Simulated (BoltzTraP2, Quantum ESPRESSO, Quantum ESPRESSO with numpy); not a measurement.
Computed results, one entry a study.

```
Carriers in BN
1.0
     2.49824    0.00000    0.00000
    -1.24912    2.16354    0.00000
     0.00000    0.00000    6.63570
B N
2 2
Direct
  0.33333 0.66667 0.25000
  0.66667 0.33333 0.75000
  0.33333 0.66667 0.75000
  0.66667 0.33333 0.25000
# method: DFT PBEsol, scalar-relativistic, plane waves, PseudoDojo norm-conserving pseudopotentials
# program: Quantum ESPRESSO 7.5 and Quantum ESPRESSO with numpy post-processing
# settings of one run: cutoff 84 Ry, 12×12×4 k-mesh, fixed occupations, 18 bands
# cost: 6 runs, 58 s in all on 8 MPI ranks of Intel Xeon 6975P-C (Granite Rapids), shared host (the runs of this entry)
# notes: The database entry behind the starting cell differs from later determinations by our own check (about 0.3 % short, minor phase). Semilocal functionals usually give gaps that are too small, and light masses that are too light along with them.
# gap: 4.160 eV, indirect
# valence-band maximum: Γ–K at 0.91
# conduction-band minimum: M
# electron masses (mₑ): 0.254, 2.19, 3.02
# electron valleys: 3
# hole masses (mₑ): 0.539, 2.97, 6.21
# hole valleys: 6
# Seebeck coefficient at 300 K, n-type 1e19 cm⁻³ (x, y, z): -404, -404, -421 µV/K
# Seebeck coefficient at 300 K, p-type 1e19 cm⁻³ (x, y, z): 515, 515, 548 µV/K
```

[Launcher and loader lines and one remark on files are left out of these logs.]

[Logs are printed without paths, hosts, clocks, repeated set-up lines and the standing remarks that a program may print on its own settings, such as how far it seeks lower states.]

[Hosts, paths, dates, database ids (printed as entryN), source tags and the programs' standing remarks are cut or masked in the printed files.]
